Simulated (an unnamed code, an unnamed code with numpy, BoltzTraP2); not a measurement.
# Band extrema and thermoelectric coefficients of CaAlSiH, part 3 of 3

Wanted: the gap, valleys, effective masses and constant-relaxation-time transport of CaAlSiH.

unnamed code; DFT LDA, scalar-relativistic, plane waves, PAW.

So far. Step 5 (Band mesh and path): On this path the gap is indirect, 0.11 eV, with the valence top at A and the conduction bottom between L and M. The least direct gap is 0.98 eV. Step 8 (Effective masses): The refined gap is 0.061 eV, 65 meV under the value on the ground-state mesh, which misses an extremum.

## Step 9: Boltzmann transport at constant relaxation time

Boltzmann transport with one relaxation time: doping only moves the chemical potential, and τ drops out of the Seebeck and Hall coefficients.

This step: DFT LDA, scalar-relativistic, plane waves, PAW (unnamed code with numpy post-processing).

Numbers from this step:

```yaml
hole_density_of_states_mass_at_300_k: 0.235 m_e, all valleys
electron_density_of_states_mass_at_300_k: 1.06 m_e, all valleys; rough where light
gap_used: 0.0614 eV
```

Rigid bands, constant relaxation time; rows that the mesh does not resolve are left out; y agrees with x. Transport, by row, the first 40 of 45 rows:

```csv
T (K),"doping (cm^-3, + holes)",mu - E_VBM (eV),S x (uV/K),S z (uV/K),sigma/tau x (1/(Ω m s)),sigma/tau z (1/(Ω m s)),kappa_e/tau x (W/(m K s)),kappa_e/tau z (W/(m K s)),S² sigma/tau x (W/(m K² s)),S² sigma/tau z (W/(m K² s)),"R_H, B along z (cm³/C)",Lorenz number (1e-8 V²/K²),conductivity mass (m_e),minority/majority carriers,mean S with tau ~ 1/DOS (uV/K)
300,-1.00e21,0.3021,-43,-46.3,9.76e19,2.10e19,6.77e14,1.58e14,1.80e11,4.51e10,-0.004,2.33,0.391,2.40e-8,-28
300,-3.00e20,0.1831,-92.9,-70.2,3.42e19,8.77e18,2.24e14,5.84e13,2.95e11,4.32e10,-0.0135,2.19,0.329,8.00e-6,-42.2
300,-1.00e20,0.1202,-147.5,-123.2,1.24e19,3.90e18,8.19e13,2.25e13,2.71e11,5.92e10,-0.0399,2.15,0.294,2.70e-4,-78.6
300,-3.00e19,0.0724,-225.5,-203.3,3.92e18,1.33e18,2.77e13,8.48e12,1.99e11,5.51e10,-0.129,2.32,0.278,0.0056,-123.8
300,-1.00e19,0.0399,-278.1,-244.4,1.46e18,5.18e17,1.85e13,7.24e12,1.13e11,3.09e10,-0.308,4.31,-,0.054,-34.6
300,-3.00e18,0.0153,-226.8,-160.8,7.50e17,2.93e17,2.29e13,9.58e12,3.86e10,7.58e9,-0.268,10.3,-,0.31,99.8
300,-1.00e18,0.0046,-152.4,-77.9,6.37e17,2.67e17,2.48e13,9.99e12,1.48e10,1.62e9,0.0125,12.9,-,0.66,126
300,1.00e18,-0.0077,-46.1,18.7,6.09e17,2.76e17,2.43e13,9.29e12,1.29e9,96300000,0.46,12.9,-,0.65,132
300,3.00e18,-0.0207,45.2,86.2,6.73e17,3.25e17,2.11e13,7.87e12,1.38e9,2.42e9,0.755,9.97,-,0.27,123
300,3.00e19,-0.1242,82.6,80.9,3.25e18,1.62e18,2.27e13,1.11e13,2.22e10,1.06e10,0.205,2.32,0.313,6.90e-4,34.9
300,1.00e20,-0.2437,48.4,45.5,9.01e18,4.34e18,6.44e13,3.09e13,2.11e10,9.01e9,0.0602,2.38,0.378,2.00e-6,13.8
300,3.00e20,-0.4133,30.9,31.5,2.18e19,1.01e19,1.57e14,7.44e13,2.07e10,9.97e9,0.0196,2.42,0.474,9.60e-10,6
300,1.00e21,-0.6859,18.7,27.3,5.20e19,2.91e19,3.83e14,2.18e14,1.83e10,2.16e10,0.00527,2.46,0.635,7.60e-15,-1.1
600,-1.00e21,0.2928,-83.7,-100.2,9.49e19,2.22e19,1.19e15,3.59e14,6.64e11,2.23e11,-0.00398,2.16,0.399,3.40e-5,-51
600,-3.00e20,0.1588,-155.3,-141.8,3.22e19,8.00e18,3.86e14,1.16e14,7.77e11,1.61e11,-0.0134,2.05,0.351,0.0015,-84
600,-1.00e20,0.0788,-222.6,-193.1,1.17e19,3.24e18,1.80e14,6.05e13,5.81e11,1.21e11,-0.0371,2.63,0.323,0.019,-67.8
600,-3.00e19,0.0158,-236.6,-171,4.81e18,1.50e18,1.72e14,6.57e13,2.69e11,4.40e10,-0.0641,6.14,-,0.17,36.5
600,-1.00e19,-0.0167,-176.3,-87.1,3.41e18,1.21e18,1.96e14,7.16e13,1.06e11,9.16e9,-0.0306,9.64,-,0.5,75.6
600,-3.00e18,-0.031,-131.6,-40.9,3.12e18,1.18e18,2.02e14,7.09e13,5.40e10,1.97e9,0.00503,10.7,-,0.81,82.6
600,-1.00e18,-0.0353,-116.7,-27,3.06e18,1.18e18,2.02e14,7.02e13,4.17e10,8.61e8,0.0176,10.8,-,0.93,83.7
600,-1.00e17,-0.0373,-109.7,-20.8,3.04e18,1.18e18,2.02e14,6.98e13,3.66e10,5.11e8,0.0235,10.9,-,0.99,84.1
600,1.00e17,-0.0378,-108.1,-19.4,3.04e18,1.18e18,2.02e14,6.97e13,3.55e10,4.45e8,0.0248,10.9,-,0.99,84.2
600,1.00e18,-0.0398,-101,-13.2,3.02e18,1.18e18,2.02e14,6.93e13,3.08e10,2.07e8,0.0308,10.9,-,0.93,84.5
600,3.00e18,-0.0443,-84.9,0.3,2.99e18,1.19e18,2.01e14,6.81e13,2.15e10,104000,0.0444,10.9,-,0.8,84.8
600,1.00e19,-0.0609,-28.3,42.7,2.99e18,1.27e18,1.91e14,6.30e13,2.39e9,2.32e9,0.0893,10.2,-,0.47,83.4
600,3.00e19,-0.1086,74.8,101,3.75e18,1.76e18,1.44e14,4.92e13,2.10e10,1.80e10,0.133,6.08,-,0.11,68.1
600,1.00e20,-0.2278,90.9,89.5,8.74e18,4.18e18,1.36e14,6.25e13,7.22e10,3.35e10,0.0598,2.57,0.392,0.0036,32.6
600,3.00e20,-0.4015,60.5,64.8,2.12e19,1.00e19,3.02e14,1.52e14,7.79e10,4.21e10,0.0196,2.4,0.483,4.20e-5,12.1
600,1.00e21,-0.6752,40.7,58.9,5.16e19,2.95e19,7.87e14,4.90e14,8.57e10,1.02e11,0.00545,2.59,0.637,6.30e-8,-2.2
900,-1.00e21,0.2743,-117.5,-147.4,9.08e19,2.37e19,1.62e15,5.69e14,1.26e12,5.16e11,-0.00396,2.06,0.412,6.00e-4,-68.4
900,-3.00e20,0.1221,-193.3,-194.4,3.08e19,7.93e18,6.19e14,2.36e14,1.15e12,3.00e11,-0.0127,2.36,0.37,0.013,-74.3
900,-1.00e20,0.0269,-226.5,-188.4,1.29e19,3.64e18,5.12e14,2.14e14,6.60e11,1.29e11,-0.0252,4.68,-,0.11,3
900,-3.00e19,-0.0353,-177.5,-98.2,7.99e18,2.63e18,6.01e14,2.35e14,2.52e11,2.53e10,-0.0173,8.58,-,0.45,53.5
900,-1.00e19,-0.0589,-135.2,-48.6,7.14e18,2.53e18,6.25e14,2.33e14,1.31e11,5.97e9,-0.00404,9.81,-,0.76,62.4
900,-3.00e18,-0.0678,-116.8,-29.9,6.93e18,2.53e18,6.29e14,2.30e14,9.45e10,2.26e9,0.0022,10.1,-,0.92,64.3
900,-1.00e18,-0.0704,-111.2,-24.5,6.88e18,2.53e18,6.30e14,2.29e14,8.52e10,1.52e9,0.0041,10.1,-,0.97,64.8
900,-1.00e17,-0.0716,-108.7,-22.1,6.86e18,2.53e18,6.30e14,2.28e14,8.11e10,1.24e9,0.00497,10.2,-,1,64.9
900,1.00e17,-0.0718,-108.1,-21.6,6.86e18,2.53e18,6.30e14,2.28e14,8.02e10,1.18e9,0.00516,10.2,-,1,65
900,1.00e18,-0.073,-105.6,-19.2,6.84e18,2.53e18,6.30e14,2.28e14,7.62e10,9.31e8,0.00604,10.2,-,0.97,65.2
900,3.00e18,-0.0757,-99.8,-13.8,6.80e18,2.54e18,6.29e14,2.27e14,6.77e10,4.87e8,0.00802,10.2,-,0.92,65.5
```

Mean of the diagonal. Table of Seebeck coefficient by p-type doping:

| p-type doping (cm^-3) | 300 K (μV/K) | 600 K (μV/K) | 900 K (μV/K) |
| --- | --- | --- | --- |
| 1.0e17 | - | -78.6 | -79.3 |
| 1.0e18 | -24.5 | -71.8 | -76.8 |
| 3.0e18 | 58.9 | -56.5 | -71.2 |
| 1.0e19 | - | -4.6 | -51.3 |
| 3.0e19 | 82.1 | 83.6 | 3.4 |
| 1.0e20 | 47.4 | 90.4 | 94.8 |
| 3.0e20 | 31.1 | 62 | 92.4 |
| 1.0e21 | 21.6 | 46.8 | 77 |

The density of states has structure finer than the step of the table below, so its rows give means over 0.1 eV, whole bins alone (the curve runs from -1.5 to 1.56 eV). Peaks (eV: height): -1.16: 2.41, 1.46: 2.55.

Density of states against energy, zero at the valence-band maximum; means over each step:

| energy (eV) | density of states (states/eV/cell) |
| --- | --- |
| -1.4 | 2.10 |
| -1.3 | 2.08 |
| -1.2 | 2.25 |
| -1.1 | 2.14 |
| -1.0 | 1.05 |
| -0.9 | 0.507 |
| -0.8 | 0.350 |
| -0.7 | 0.249 |
| -0.6 | 0.188 |
| -0.5 | 0.140 |
| -0.4 | 0.0991 |
| -0.3 | 0.0652 |
| -0.2 | 0.0411 |
| -0.1 | 0.0209 |
| 0.0 | 0.00450 |
| 0.1 | 0.0903 |
| 0.2 | 0.324 |
| 0.3 | 0.444 |
| 0.4 | 0.565 |
| 0.5 | 0.738 |
| 0.6 | 0.950 |
| 0.7 | 1.03 |
| 0.8 | 1.15 |
| 0.9 | 1.22 |
| 1.0 | 1.28 |
| 1.1 | 1.43 |
| 1.2 | 1.63 |
| 1.3 | 1.80 |
| 1.4 | 2.09 |
| 1.5 | 2.15 |

The hot, lightly doped rows show conduction by both carriers. Its onset is set by the gap, which a semilocal level does not get right.

Settings: bands on 18×18×12 points, 2244 star functions (5 a point), sums on 90×90×72; no shift of the gap.

The thermal density-of-states mass of electrons, 1.1 mₑ, agrees with 1.0 mₑ from the curvature and the valley count.

## Step 10: BoltzTraP2

A public code on the same bands checks the own sums.

This step: DFT LDA, scalar-relativistic, plane waves, PAW; rigid bands, constant relaxation time (BoltzTraP2 26.3.1).

Launch:

```bash
btp2 -vv -n 2 interpolate -m 5 -e -0.1 -E 0.1 boltztrap.boltztrap
btp2 -vv -n 2 integrate interpolation.bt2 300:801:250
```

Numbers of over 12 decimals in the logs are rounded to 6 here.

The program printed:

```text
[... loader messages cut ...]
INFO    │ successfully loaded a VASP calculation
INFO    │ Fermi energy: 0.281251
INFO    │ Number of independent second-order linear response tensors: 2
INFO    │ Nvalence (before BANDANA) = 18.0
INFO    │ BANDANA output
INFO    │ 6 0.088876 0.251008 True
INFO    │ 7 0.129669 0.251008 True
INFO    │ 8 0.188365 0.279707 True
INFO    │ 9 0.282849 0.362055 True
INFO    │ 10 0.315631 0.408931 True
INFO    │ 11 0.341778 0.423735 True
INFO    │ 12 0.347547 0.438754 True
INFO    │ 13 0.359598 0.449348 True
INFO    │ Nvalence (after BANDANA chops off low and high lying bands) = 6.0
INFO    │ there are 394 irreducible k points in the input
INFO    │ 1970 irreducible k points have been requested
INFO    │ 12 unique rotations
INFO    │ 23640 total k points in the sphere
INFO    │ 2108 irreducible k points have been generated
INFO    │ the interpolation took 0.419 s
INFO    │ about to save the results to <dir>
INFO    │ saving the results took 0.0773 s
INFO    │ successfully loaded a BT2 calculation
INFO    │ Fermi energy: 0.281251
INFO    │ sucessfully loaded interpolation.bt2
INFO    │ rebuilding the bands took 0.367 s
INFO    │ computing the DOS took 0.223 s
INFO    │ smoothing the DOS took 0.000557 s
INFO    │ Temperatures: [300. 550. 800.]
INFO    │ Fermi level from DFT: 0.281251
INFO    │ Refined Fermi level: 0.280701
INFO    │ Intrinsic chemical potential for each T: [0.2796214  0.27853711 0.27746879]
INFO    │ Chemical potentials: [0.11256748 0.11304243 0.11351739 0.11399234 0.1144673  0.11494225
INFO    │  ...
INFO    │ computing the FD moments took 0.167 s
INFO    │ trace output file: interpolation.trace
INFO    │ conductivity/seebeck output file: interpolation.condtens
INFO    │ Hall coefficient output file: interpolation.halltens
INFO    │ JSON output file: interpolation.btj
```

The job ended after 4.4 s (2 threads of Arm Neoverse V2, shared host; peak memory 0.47 GiB).

Resolved: 1.6 or more steps of the interpolation mesh to the thermal or Fermi wavevector, and some 400 points in the thermal shell; interpolated between the rows of .condtens and .halltens to the stated doping; y agrees with x. Transport, by row:

```csv
T (K),"doping (cm^-3, + holes)",mu - E_VBM (eV),S x (uV/K),S z (uV/K),sigma/tau x (1/(Ω m s)),sigma/tau z (1/(Ω m s)),kappa_e/tau x (W/(m K s)),kappa_e/tau z (W/(m K s)),"R_H xyz, B along z (cm³/C)",resolved by the mesh
300,-1.00e21,0.3016,-32.7,-46.9,9.50e19,2.08e19,7.05e14,1.59e14,-0.00419,no
300,-3.00e20,0.1829,-104.4,-67.7,3.21e19,8.76e18,2.34e14,5.87e13,-0.0145,no
300,-1.00e20,0.1194,-132.6,-123.2,1.28e19,3.93e18,8.65e13,2.18e13,-0.0386,no
300,-3.00e19,0.072,-223.1,-204.6,4.13e18,1.33e18,2.52e13,8.56e12,-0.118,no
300,-1.00e19,0.0391,-284.2,-242.4,1.47e18,5.15e17,1.75e13,7.45e12,-0.295,no
300,-1.00e18,0.0054,-162.2,-80.9,6.65e17,2.76e17,2.46e13,1.01e13,0.0195,no
300,1.00e18,-0.0087,-47,26.3,6.28e17,2.87e17,2.42e13,9.31e12,0.477,no
300,1.00e19,-0.059,121.2,116.6,1.23e18,6.78e17,1.47e13,6.01e12,0.576,no
300,3.00e19,-0.1234,74.2,72.3,3.42e18,1.63e18,2.09e13,1.10e13,0.195,no
300,1.00e20,-0.2429,37.6,32.8,9.60e18,4.34e18,5.85e13,3.06e13,0.0574,no
300,3.00e20,-0.4133,26.3,48.7,2.01e19,9.87e18,1.76e14,7.23e13,0.0201,no
300,1.00e21,-0.6859,14.2,30.9,5.17e19,2.83e19,3.89e14,2.23e14,0.00518,yes
550,-1.00e21,0.295,-75.5,-91.8,9.50e19,2.19e19,1.14e15,3.22e14,-0.00401,no
550,-3.00e20,0.1637,-148.5,-129.6,3.24e19,8.07e18,3.58e14,1.05e14,-0.0135,no
550,-1.00e20,0.0865,-213.2,-185.2,1.18e19,3.29e18,1.59e14,4.92e13,-0.0379,no
550,-3.00e19,0.025,-243.1,-184.7,4.54e18,1.41e18,1.30e14,4.93e13,-0.0758,no
550,-1.00e19,-0.0085,-188.5,-102,2.98e18,1.06e18,1.51e14,5.57e13,-0.044,no
550,-1.00e18,-0.0295,-117.1,-29.4,2.59e18,1.01e18,1.57e14,5.48e13,0.0225,no
550,1.00e18,-0.0345,-97.9,-12.7,2.54e18,1.02e18,1.57e14,5.39e13,0.0418,no
550,1.00e19,-0.0588,-8.3,52.8,2.56e18,1.13e18,1.44e14,4.75e13,0.123,no
550,3.00e19,-0.1101,87.5,103.3,3.54e18,1.68e18,1.03e14,3.72e13,0.153,no
550,1.00e20,-0.2309,84.3,83.1,8.81e18,4.17e18,1.18e14,5.56e13,0.0601,no
550,3.00e20,-0.404,54.7,60.2,2.12e19,9.98e18,2.82e14,1.39e14,0.0197,yes
550,1.00e21,-0.6778,36.3,52.9,5.18e19,2.93e19,7.21e14,4.40e14,0.00539,yes
800,-1.00e21,0.2815,-106.5,-133.4,9.22e19,2.32e19,1.49e15,5.00e14,-0.00398,no
800,-3.00e20,0.1354,-183,-179.5,3.12e19,7.85e18,5.24e14,1.87e14,-0.013,no
800,-1.00e20,0.0442,-230.1,-195.3,1.23e19,3.40e18,3.65e14,1.44e14,-0.0296,yes
800,-3.00e19,-0.0195,-193.7,-115.5,6.79e18,2.19e18,4.24e14,1.63e14,-0.026,no
800,-1.00e19,-0.0449,-145.9,-58,5.82e18,2.05e18,4.49e14,1.63e14,-0.00562,no
800,-1.00e18,-0.0594,-112.2,-24.6,5.51e18,2.04e18,4.54e14,1.60e14,0.00679,no
800,1.00e18,-0.0624,-104.9,-17.7,5.46e18,2.04e18,4.55e14,1.59e14,0.00998,no
800,1.00e19,-0.0766,-69.6,12.2,5.33e18,2.08e18,4.49e14,1.53e14,0.0255,no
800,3.00e19,-0.1099,5.6,65,5.50e18,2.34e18,4.09e14,1.35e14,0.0543,no
800,1.00e20,-0.214,96.3,107.5,8.92e18,4.18e18,2.80e14,1.12e14,0.0533,no
800,3.00e20,-0.3891,79.3,88.9,2.08e19,9.97e18,4.08e14,2.18e14,0.0198,yes
800,1.00e21,-0.6625,57.4,84.9,5.12e19,2.99e19,1.07e15,7.46e14,0.00564,yes
```

Where its mesh resolves the carriers it lies within 2 µV/K of the own sums, in the mean over directions.

## Step 11: Transport again, with the gap or the interpolation changed

Another number of star functions tests whether the interpolation has settled.

This step: DFT LDA, scalar-relativistic, plane waves, PAW (unnamed code with numpy post-processing).

Numbers from this step:

- hole density-of-states mass at 300 K: 0.243 m_e, all valleys
- electron density-of-states mass at 300 K: 1.07 m_e, all valleys; rough where light

Mean of the diagonal. Table of Seebeck coefficient by n-type doping:

```csv
n-type doping (cm^-3),300 K (μV/K),600 K (μV/K),900 K (μV/K)
1.0e17,-,-79.7,-79.8
1.0e18,-,-86.4,-82.2
3.0e18,-,-101,-87.7
1.0e19,-265,-145,-106
3.0e19,-218,-213,-150
1.0e20,-,-212,-213
3.0e20,-,-150,-193
1.0e21,-43.6,-89,-127
```

Mean of the diagonal. Seebeck coefficient against p-type doping:

| p-type doping (cm^-3) | 300 K (μV/K) | 600 K (μV/K) | 900 K (μV/K) |
| --- | --- | --- | --- |
| 1.0e17 | - | -78.3 | -79.2 |
| 1.0e18 | - | -71.5 | -76.7 |
| 3.0e18 | - | -56.4 | -71.1 |
| 1.0e19 | - | - | -51.4 |
| 3.0e19 | - | 82.3 | 3 |
| 1.0e20 | 47.1 | 89.9 | 94.3 |
| 3.0e20 | 31.3 | 62 | 92.4 |
| 1.0e21 | 21.5 | 46.8 | 77 |

The hot, lightly doped rows show conduction by both carriers. Its onset is set by the gap, which a semilocal level does not get right.

Settings: bands on 18×18×12 points, 923 star functions (2 a point), sums on 70×70×55; no shift of the gap.

For p-type 1e18 cm⁻³ at 900 K the Seebeck coefficient goes from -77 to -77 µV/K.

## Step 12: Another input tried, k-mesh 12×12×8

In this try the input is made faulty on purpose, to show what that does.

An input tried on the way.

This step: DFT LDA, scalar-relativistic, plane waves, PAW (unnamed code).

Contents of input.yaml:

```yaml
crystal:
  lattice:
    - [4.0897216077, 0.0, 0.0]
    - [-2.0448608039, 3.5418028067, 0.0]
    - [0.0, 0.0, 4.4577350886]
  atoms:
    - { symbol: Ca, position: [0.0, 0.0, 1.0070628392] }
    - { symbol: Al, position: [0.6666666667, 0.3333333333, 0.4641562028] }
    - { symbol: Si, position: [0.3333333333, 0.6666666667, 0.5659085718] }
    - { symbol: H, position: [0.6666666667, 0.3333333333, 0.0695723862] }
kpoints:
  mp_grid: { grid: [12, 12, 8] }
hamiltonian:
  xc: lda
scf:
  occupations: { method: gaussian, width: 0.01 }
output:
  forces: true
  stress: true
  eigenvalues: true
  eigenstates: { kpoints: [[0, 0, 0]], nscf_kmesh: { grid: [4, 4, 4] } }
```

Launch:

```bash
dft run input.yaml --threads 2 --pin off --max-ram 5120MiB --backend cpu --events-out ev --progress --plain --runs-dir out
```

The program printed:

```text
Error: inconsistent input (output.eigenstates.nscf_kmesh, output.eigenstates.kpoints): are both given — the table is made on a mesh or at listed k-points; remove one
```

Run time: 0.1 s. Hardware: 2 threads; peak memory 0.081 GiB.

The input was rejected at the start.

The program's message: “Error: inconsistent input (output.eigenstates.nscf_kmesh, output.eigenstates.kpoints): are both given — the table is made on a mesh or at listed k-points; remove one”

The fault put into the input: a mesh and a list of points at once; the table takes one of them.

## Step 13: Another input tried, k-mesh 12×12×8 (run 2)

In this try the input is made faulty on purpose, to show what that does.

Edit input.yaml of step 12 so:

```diff
@@ -20,2 +20,2 @@
   eigenvalues: true
-  eigenstates: { kpoints: [[0, 0, 0]], nscf_kmesh: { grid: [4, 4, 4] } }
+  boltztrap: { nscf_kmesh: [0, 12, 12] }
```

The program printed:

```text
Error: YAML parse error: error: line 21 column 29: invalid value: integer `0`, expected a nonzero u8
  --> <input>:21:29
   |
19 |   stress: true
20 |   eigenvalues: true
21 |   boltztrap: { nscf_kmesh: [0, 12, 12] }
   |                             ^ invalid value: integer `0`, expected a nonzero u8
```

Elapsed: 0.02 s, on 2 threads; peak memory 0.022 GiB.

The program refused the input before any cycle.

The program's message: “Error: YAML parse error: error: line 21 column 29: invalid value: integer `0`, expected a nonzero u8
  --> <input>:21:29
   |
19 |   stress: true
20 |   eigenvalues: true
21 |   boltztrap: { nscf_kmes …”

The fault put into the input: a mesh division of zero.

## Step 14: What came out

| Property | Result |
| --- | --- |
| gap | 0.061 eV, indirect |
| valence-band maximum | A |
| conduction-band minimum | k = (0, 0.46, 0.2) |
| electron masses (mₑ) | 0.122, 0.438, 0.527 |
| electron valleys | 6 |
| hole masses (mₑ) | 0.18, 0.18, 0.359 |
| Seebeck coefficient at 300 K, n-type 1e19 cm⁻³ (x, y, z) | -278, -278, -244 µV/K |

**Reading.** CaAlSiH has an indirect gap of 0.06 eV at this level, from A to k = (0, 0.46, 0.2), with conductivity masses of 0.24 mₑ (from the curvature) for electrons and 0.22 mₑ for holes. The conduction valley is strongly anisotropic: its heaviest mass is 4.3 times its lightest. A second conduction valley lies only 0.112 eV higher and fills at high doping or temperature. At 1e20 cm⁻³ and 300 K the power factor over τ is larger for electrons, by a factor of 12; equal relaxation times are assumed, which favours heavy bands. At low doping and high temperature, carriers excited across this gap cut the Seebeck coefficient and raise the Lorenz number. BoltzTraP2 and the finer own interpolation differ by 2 µV/K in the median over 1 shared points, 2 at most. Semilocal functionals usually give gaps that are too small, and light masses that are too light along with them.

[Launcher and loader lines and one remark on files are left out of these logs.]

[Logs are printed without paths, hosts, clocks, repeated set-up lines and the standing remarks that a program may print on its own settings, such as how far it seeks lower states.]

[Hosts, paths, dates, database ids (printed as entryN), source tags and the programs' standing remarks are cut or masked in the printed files.]
